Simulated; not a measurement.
# The (110) face of fcc Pd (8-atom slab): surface electronic structure, part 2 of 2

Wanted: the bands by layer, the work function or ionisation potential, and valence spectra of the (110) face of fcc Pd (8-atom slab).

DFT, PBE, plane-wave PAW, default files, scalar-relativistic (the session's first sound run).

So far, work function, upper face (eV): step 3 (relaxing the atoms) 4.77.

### Step 4. Bands by layer (continued)

Regions along c: top from 14.7 to 20.7 Å, middle from 9.8 to 13.8 Å.

States with weight above 0.08 nearest the zero at X of the zone, within the window kept, -6.7 to 2.9 eV (levels that the program groups as degenerate share a row):

```tsv
E (eV)	weight, total	weight, top	weight, middle
-1.32	2.00	0.58	0.50
-1.02	2.00	0.50	0.66
-0.53	2.00	0.28	0.93
-0.33	2.00	0.50	0.68
-0.22	2.00	0.42	1.06
-0.15	2.00	0.59	0.66
-0.06	2.00	0.76	0.36
0.08	2.00	0.63	0.41
0.49	2.00	0.54	0.73
1.24	2.00	0.57	0.57
```

States with weight above 0.08 nearest the zero at Y of the zone, within the window kept, -6.7 to 2.9 eV (levels that the program groups as degenerate share a row):

```tsv
E (eV)	weight, total	weight, top	weight, middle
-1.70	2.00	0.48	0.66
-1.06	2.00	0.32	0.92
-1.03	2.00	0.66	0.57
-0.91	2.00	0.63	0.61
-0.50	2.00	0.59	0.74
-0.38	2.00	0.57	0.67
-0.14	2.00	0.45	0.73
-0.06	2.00	0.73	0.31
0.09	2.00	0.39	0.76
0.24	2.00	0.38	0.89
```

States with weight above 0.08 nearest the zero at S of the zone, within the window kept, -6.7 to 2.9 eV (levels that the program groups as degenerate share a row):

```tsv
E (eV)	weight, total	weight, top	weight, middle
-1.92	2.00	0.56	0.51
-1.43	2.00	0.69	0.46
-1.36	2.00	0.58	0.77
-1.09	2.00	0.57	0.42
-0.46	2.00	0.49	0.75
-0.07	2.00	0.19	1.33
-0.01	2.00	0.55	0.52
0.05	2.00	0.80	0.21
0.15	2.00	0.53	0.64
1.93	2.00	0.46	0.80
```

The largest force component on a free atom is 0.018 eV/Å, so the atoms are at rest for these settings too. At the Fermi level the DOS is 19.35 states/eV a cell, and on the broadened curves Pd 4d holds 95 % of the total there.

### Step 5. With spin–orbit coupling

This step: DFT, PBE, plane-wave PAW, default files, with spin-orbit coupling.

Spin–orbit coupling splits and shifts levels of heavy atoms, so the bands are solved again with spinors.

Contents of input.yaml:

```yaml
crystal:
  lattice:
    - [3.893, 0.0, 0.0]
    - [0.0, 2.7527666992, 0.0]
    - [0.0, 0.0, 23.6346834471]
  atoms:
    - { symbol: Pd, position: [1.0, 0.0, 0.7058062962] }
    - { symbol: Pd, position: [0.5, 0.5, 0.6505229055] }
    - { symbol: Pd, position: [1.0, 0.0, 0.5894327341] }
    - { symbol: Pd, position: [0.5, 0.5, 0.529117871] }
    - { symbol: Pd, position: [1.0, 0.0, 0.470882129] }
    - { symbol: Pd, position: [0.5, 0.5, 0.4105672659] }
    - { symbol: Pd, position: [1.0, 0.0, 0.3494770945] }
    - { symbol: Pd, position: [0.5, 0.5, 0.2941937038] }
kpoints:
  mp_grid: { grid: [10, 14, 1] }
  band_path:
    path:
      - [0.5, 0.0, 0.0]
      - [0.0, 0.0, 0.0]
      - [0.0, 0.5, 0.0]
      - [0.5, 0.5, 0.0]
      - [0.5, 0.0, 0.0]
    npoints: 15
scf:
  occupations: { method: fermi_dirac, width: 0.05 }
  n_extra_bands: 18
hamiltonian:
  xc: pbe
  pseudopotentials: { kind: paw_fr }
output:
  forces: true
  write_potential: true
  volumetric_format: []
  fatbands: true
magnetization:
  noncollinear: true
  spin_orbit: true
```

The run is started by

```
$ dft run input.yaml --threads 8 --pin off --max-ram 20480MiB --backend cpu --events-out ev --progress --plain --runs-dir out
```

Wall time 4.6 min (8 threads of Arm Neoverse V2, shared host); peak memory 5.1 GiB; 36 min of CPU time.

Numbers from this step:

- free energy: -55797.2530 eV
- energy at zero smearing: -55797.1752 eV
- smearing term TS: 0.1556 eV
- Fermi energy: 6.679 eV
- work function, upper face: 4.762 eV
- work function, lower face: 4.762 eV

Electronic bands along the path, in eV, zero at the Fermi level; # counts the bands kept:

```tsv
point	#69	#70	#71	#72	#77	#78	#79	#80
X	-0.29	-0.29	-0.29	-0.29	-0.06	-0.06	-0.06	-0.06
0.53 of the way	-0.51	-0.51	-0.48	-0.48	0.02	0.02	0.07	0.07
Γ	-0.59	-0.59	-0.40	-0.40	-0.08	-0.08	0.15	0.15
0.47 of the way	-0.57	-0.57	-0.49	-0.49	0.02	0.02	0.16	0.16
Y	0.03	0.03	0.03	0.03	2.47	2.47	2.47	2.47
0.47 of the way	0.10	0.10	0.12	0.12	2.35	2.35	2.35	2.35
S	0.05	0.05	0.05	0.05	1.90	1.90	1.90	1.90
0.47 of the way	-0.56	-0.56	-0.52	-0.52	0.73	0.73	0.76	0.76
X	-0.29	-0.29	-0.29	-0.29	-0.06	-0.06	-0.06	-0.06
```

Side by side:

```tsv
quantity	this run	base run	difference
work function, upper face (eV)	4.7619	4.7698	-0.00790
work function, lower face (eV)	4.7619	4.7698	-0.00790
```

Of the bands kept, 16 cross the Fermi level on this path (spinor bands, one electron each).

### Step 6. Before relaxation

This step: DFT, PBE, plane-wave PAW, default files, scalar-relativistic.

The unrelaxed cell shows how much of the result comes from relaxation.

Contents of input.yaml:

```yaml
crystal:
  lattice:
    - [3.893, 0.0, 0.0]
    - [0.0, 2.7527666992, 0.0]
    - [0.0, 0.0, 23.6346834471]
  atoms:
    - { symbol: Pd, position: [1.0, 0.0, 0.7038251] }
    - { symbol: Pd, position: [0.5, 0.5, 0.645589357] }
    - { symbol: Pd, position: [1.0, 0.0, 0.587353614] }
    - { symbol: Pd, position: [0.5, 0.5, 0.529117871] }
    - { symbol: Pd, position: [1.0, 0.0, 0.470882129] }
    - { symbol: Pd, position: [0.5, 0.5, 0.412646386] }
    - { symbol: Pd, position: [1.0, 0.0, 0.354410643] }
    - { symbol: Pd, position: [0.5, 0.5, 0.2961749] }
kpoints:
  mp_grid: { grid: [10, 14, 1] }
scf:
  occupations: { method: fermi_dirac, width: 0.05 }
  n_extra_bands: 9
hamiltonian:
  xc: pbe
  pseudopotentials: { kind: paw }
output:
  forces: true
  write_potential: true
  volumetric_format: []
  dos:
    projected: true
    de: 0.05
    e_range: [-30, 12]
    method: { smearing: { sigma: 0.15, scheme: gaussian } }
  eigenstates:
    kpoints:
      - [0.5, 0.0, 0.0]
      - [0.45, 0.0, 0.0]
      - [0.4, 0.0, 0.0]
      - [0.35, 0.0, 0.0]
      - [0.3, 0.0, 0.0]
      - [0.25, 0.0, 0.0]
      # [... 40 more points ...]
      - [0.5, 0.07142857, 0.0]
      - [0.5, 0.03571429, 0.0]
    e_range: [-8.0, 4.0]
    unfold:
      supercell_matrix: [[1, 0, 0], [0, 1, 0], [0, 0, 1]]
      layers:
        axis: 3
        edges: [0.126932, 0.383529, 0.412645, 0.587355, 0.61647, 0.873067]
```

The job ended after 15 s (8 threads; peak memory 1.5 GiB).

This step gave:

```
free energy               : -55780.6256 eV
energy at zero smearing   : -55780.5451 eV
smearing term TS          : 0.1611 eV
Fermi energy              : 6.691 eV
DOS at the Fermi level    : 19.37 states/eV/cell
work function, upper face : 4.736 eV
work function, lower face : 4.736 eV
```

A(k,E), total over k along the path and E. Zero: Fermi level.

Values in eV⁻¹, 12 rows by 16 columns, each cell a mean:
```
 0.4  1.0  0.6  0.2  0.2  0.9  0.4  1.8  3.9  2.4  1.2  0.4  1.8  1.6  1.8  0.2
 2.1  1.9  1.2  1.2  1.1  0.4  0.9  1.7  0.3  0.3  1.2  2.0  1.8  2.1  2.1  2.2
 2.8  1.7  1.2  1.5  1.8  2.2  2.2  2.3  1.4  1.2  1.2  1.1  0.9  2.2  2.5  3.1
11.6  8.3  8.3  7.6  7.2  7.1 10.6 11.1 10.8  9.3  9.2  9.7  7.4  4.3  6.0 10.9
 6.7  9.0  9.0  9.3  9.9 10.2  9.0  7.2  7.5  6.9  5.7  5.9  7.5  7.0  8.1  6.7
 8.7  9.4  8.3  7.8  7.5  8.6  5.6  3.8  4.3  7.5  6.9  5.1  6.1 10.3  9.9  8.3
 9.6  8.9  9.8  9.2  8.2  5.8  5.8  5.8  5.3  5.2  8.5 10.6 10.9 11.1 10.5 10.3
 4.4  3.7  3.8  5.4  6.9  6.9  5.7  6.0  5.8  5.1  6.0  6.9  8.3  7.9  5.7  4.5
 5.0  5.4  5.2  4.5  4.4  6.1  8.0  6.9  7.2  8.3  6.0  4.1  3.4  3.3  5.5  5.3
 2.2  2.3  1.9  2.0  1.6  1.5  0.9  1.9  1.8  0.6  0.6  0.9  0.4  0.2  0.4  1.6
 0.1  0.5  1.2  1.1  1.1  0.4  0.1  0.1  0.1  0.1  0.1  0.1  0.1  0.1  0.1  0.1
 0.1  0.1  0.2  0.4  0.1  0.1  0.1  0.1  0.1  0.1  0.1  0.1  0.1  0.1  0.1  0.1
```
Columns: k along the path (Å⁻¹) from 0 to 3.90; rows upwards: E (eV) from -7.7 to 2.86.

Peaks of A(k,E) at the labelled points: for each region the eleven nearest the zero at most, each over 6 % of that point's highest, and the highest may be left out; weight and spread sum the levels within three half widths or 0.3 eV, so near peaks share levels. Peaks of the spectral function, the first 40 of 128 rows:

```tsv
point	weight on	E (eV)	A (1/eV)	weight near the peak	rms spread of levels (eV)
X	total	-2.76	19.18	8	0.102
X	total	-2.42	13.1	4	0.051
X	total	-2.36	12.9	4	0.051
X	total	-1.82	16.99	6	0.143
X	total	-1.52	10.42	6	0.222
X	total	-1.26	10.26	6	0.198
X	total	-1.04	9.881	4	0.116
X	total	-0.5	10.91	6	0.114
X	total	-0.26	19.35	10	0.153
X	total	0.58	8.726	2	0
X	total	1.24	8.172	2	0
X	top	-2.78	3.363	1.475	0.108
X	top	-2.42	3.677	1.121	0.051
X	top	-1.82	4.858	1.789	0.145
X	top	-1.52	3.281	1.918	0.221
X	top	-1.26	3.321	1.857	0.193
X	top	-1.04	2.704	1.212	0.115
X	top	-0.5	2.045	1.256	0.103
X	top	-0.26	4.721	2.483	0.144
X	top	-0.06	5.176	2.868	0.131
X	top	0.58	2.302	0.522	0
X	top	1.24	2.425	0.596	0
X	middle	-2.88	8.227	3.729	0.091
X	middle	-2.76	9.195	3.729	0.091
X	middle	-2.42	4.121	1.173	0.051
X	middle	-1.82	6.052	2.021	0.137
X	middle	-1.52	3.088	1.646	0.217
X	middle	-1.26	2.529	1.658	0.207
X	middle	-1.04	3.118	1.078	0.114
X	middle	-0.52	4.891	2.718	0.119
X	middle	-0.26	8.198	3.93	0.148
X	middle	0.58	3.335	0.779	0
X	middle	1.24	2.351	0.57	0
Γ	total	-1.84	13.24	4	0.048
Γ	total	-1.4	10.89	5	0.127
Γ	total	-1.14	10.54	6	0.16
Γ	total	-0.98	11.19	6	0.154
Γ	total	-0.78	10.32	5	0.152
Γ	total	-0.58	6.868	4	0.172
Γ	total	-0.34	7.294	5	0.187
```

The planar mean, electrostatic potential oscillates, so the rows of the table below give means over windows of 1.33 Å about each position, cut where the curve ends. Its maxima inside the range that stand out by 2 % of the span (Å: eV): 7.7: -6.59, 9.0: -6.98, 10.5: -7.02, 11.8: -6.95, 13.1: -7.02, 14.6: -6.98, 16.0: -6.59. Its minima: 7.1: -9.75, 8.4: -10.3, 9.7: -10.5, 11.1: -10.4, 12.6: -10.4, 13.9: -10.5, 15.2: -10.3, 16.5: -9.75.

From the Fermi level. Table of planar mean, electrostatic potential by z; means over each step:

```tsv
z (Å)	planar mean, electrostatic potential (eV)
0.67	4.74
2.00	4.74
3.33	4.73
4.66	4.64
5.99	1.14
7.32	-7.99
8.64	-8.55
9.98	-8.66
11.30	-8.65
12.64	-8.67
13.96	-8.67
15.30	-8.52
16.62	-7.32
17.95	3.12
19.29	4.69
20.62	4.73
21.95	4.74
23.27	4.74
```

Levels are drawn here with a half width of 0.08 eV, so heights of A(k,E) don't compare between steps with other widths.

The two runs compared:

```tsv
quantity	this run	base run	difference
work function, upper face (eV)	4.736	4.7698	-0.0338
work function, lower face (eV)	4.736	4.7698	-0.0338
DOS at the Fermi level (states/eV/cell)	19.373	19.350	0.0232
```

One result that differs is the work function, upper face, 4.74 eV against 4.77 eV.

### Step 7. Maps in the surface zone

Analysers record intensity over the zone at fixed energy, so the same weights are taken on a square grid of wave vectors.

Contents of input.yaml:

```yaml
crystal:
  lattice:
    - [3.893, 0.0, 0.0]
    - [0.0, 2.7527666992, 0.0]
    - [0.0, 0.0, 23.6346834471]
  atoms:
    - { symbol: Pd, position: [1.0, 0.0, 0.7058062962] }
    - { symbol: Pd, position: [0.5, 0.5, 0.6505229055] }
    - { symbol: Pd, position: [1.0, 0.0, 0.5894327341] }
    - { symbol: Pd, position: [0.5, 0.5, 0.529117871] }
    - { symbol: Pd, position: [1.0, 0.0, 0.470882129] }
    - { symbol: Pd, position: [0.5, 0.5, 0.4105672659] }
    - { symbol: Pd, position: [1.0, 0.0, 0.3494770945] }
    - { symbol: Pd, position: [0.5, 0.5, 0.2941937038] }
kpoints:
  mp_grid: { grid: [10, 14, 1] }
scf:
  occupations: { method: fermi_dirac, width: 0.05 }
  n_extra_bands: 9
hamiltonian:
  xc: pbe
  pseudopotentials: { kind: paw }
output:
  forces: true
  write_potential: true
  volumetric_format: []
  eigenstates:
    kpoints:
      - [0.1232799, 0.3800653, 0.0]
      - [0.2328699, 0.3800653, 0.0]
      - [0.3424599, 0.3800653, 0.0]
      - [0.4520499, 0.3800653, 0.0]
      - [-0.4383601, 0.3800653, 0.0]
      - [-0.32877, 0.3800653, 0.0]
      # [... 73 more points ...]
      - [-0.10959, 0.0, 0.0]
      - [0.0, 0.0, 0.0]
    e_range: [-3.0, 1.5]
    unfold:
      supercell_matrix: [[1, 0, 0], [0, 1, 0], [0, 0, 1]]
      layers:
        axis: 3
        edges: [0.124951, 0.380023, 0.41417, 0.58583, 0.619977, 0.875049]
```

It took 20 s on 8 threads; peak memory 1.5 GiB.

This step gave:

```
free energy               : -55780.6874 eV
energy at zero smearing   : -55780.6066 eV
smearing term TS          : 0.1617 eV
Fermi energy              : 6.664 eV
work function, upper face : 4.770 eV
work function, lower face : 4.770 eV
```

A(k, E = +0.00 eV), top over kx and ky. Zero: Fermi level; centre [0, 0, 0]; axes [1, 0, 0], [0, 1, 0].

Ten even steps from '_' (0.31 eV⁻¹) to '@' (5.39 eV⁻¹):
```
==--::....--==========--....::--==
--++##@@@@##====**====##@@@@##++--
--==##@@@@##====**====##@@@@##==--
====::....--==========--....::====
++==________==++--++==________==++
==--____....==--::--==....____--==
::--::____..--..__..--..____::--::
--++========++--::--++========++--
--++**####**++::::::++**####**++--
--++========++--::--++========++--
::--::____..--..__..--..____::--::
==--____....==--::--==....____--==
++==________==++--++==________==++
====::....--==========--....::====
--==##@@@@##====**====##@@@@##==--
--++##@@@@##====**====##@@@@##++--
==--::....--==========--....::--==
```
Columns: kx (Å⁻¹) from -1.42 to 1.42; rows upwards: ky (Å⁻¹) from -1.42 to 1.42.

A(k, E = -0.50 eV), top over kx and ky. Zero: Fermi level; centre [0, 0, 0]; axes [1, 0, 0], [0, 1, 0].

Ten even steps from '_' (1.21 eV⁻¹) to '@' (4.33 eV⁻¹):
```
::==..++++..--::++::--..++++..==::
::--..----::--..%%..--::----..--::
::--..----..--..##..--..----..--::
::--..==--..::--**--::..--==..--::
**%%--....::@@++##++@@::....--%%**
@@..--::__==..@@##@@..==__::--..@@
==::::====..::++==++::..====::::==
==..__==--__..++++++..__--==__..==
++==..====..--==..==--..====..==++
==..__==--__..++++++..__--==__..==
==::::====..::++==++::..====::::==
@@..--::__==..@@##@@..==__::--..@@
**%%--....::@@++##++@@::....--%%**
::--..==--..::--**--::..--==..--::
::--..----..--..##..--..----..--::
::--..----::--..%%..--::----..--::
::==..++++..--::++::--..++++..==::
```
Columns: kx (Å⁻¹) from -1.42 to 1.42; rows upwards: ky (Å⁻¹) from -1.42 to 1.42.

Levels are drawn here with a half width of 0.08 eV, so heights of A(k,E) don't compare between steps with other widths.

In the map at +0.00 eV the intensity peaks 1.38 Å⁻¹ from the map's centre (the map runs past the first zone), and 74 % of the points pass 30 % of that peak; the grid step of 0.18 Å⁻¹ is coarse against sharp contours.

### Step 8. Results

```json
{"work function": "4.77 eV", "Pd 4d centre of the filled part above −10 eV, from the plotted curve, middle": "-2.42 eV", "Pd 4d centre of the filled part above −10 eV, from the plotted curve, layer 1": "-1.84 eV", "Pd 4d centre of the filled part above −10 eV, from the plotted curve, layer 3": "-2.44 eV"}
```

**Reading.** The Fermi level of the (110) face of fcc Pd (8-atom slab) lies 4.77 eV below the vacuum. Only the strongest levels a point were stored, too few to count surface states. With spin-orbit coupling on, the work function stays within 0.02 eV. With the starting positions, the work function moves from 4.77 to 4.74 eV. Small or evenly spaced maxima in the DOS and spectra can be ripples of the k-mesh or the slab's few quantum-well levels. The slab's own atoms span 9.7 Å, so bulk bands appear as a few quantum-well levels, and states of the two faces can mix.

[Logs are printed without paths, hosts, clocks, repeated set-up lines and the standing remarks that a program may print on its own settings, such as how far it seeks lower states.]

[Hosts, paths, dates, database ids (printed as entryN), source tags and the programs' standing remarks are cut or masked in the printed files.]

[Maps of the electrostatic potential energy from the program leave out the sawtooth potential of an applied field or a dipole correction, so their vacuum need not be flat; work functions include it.]
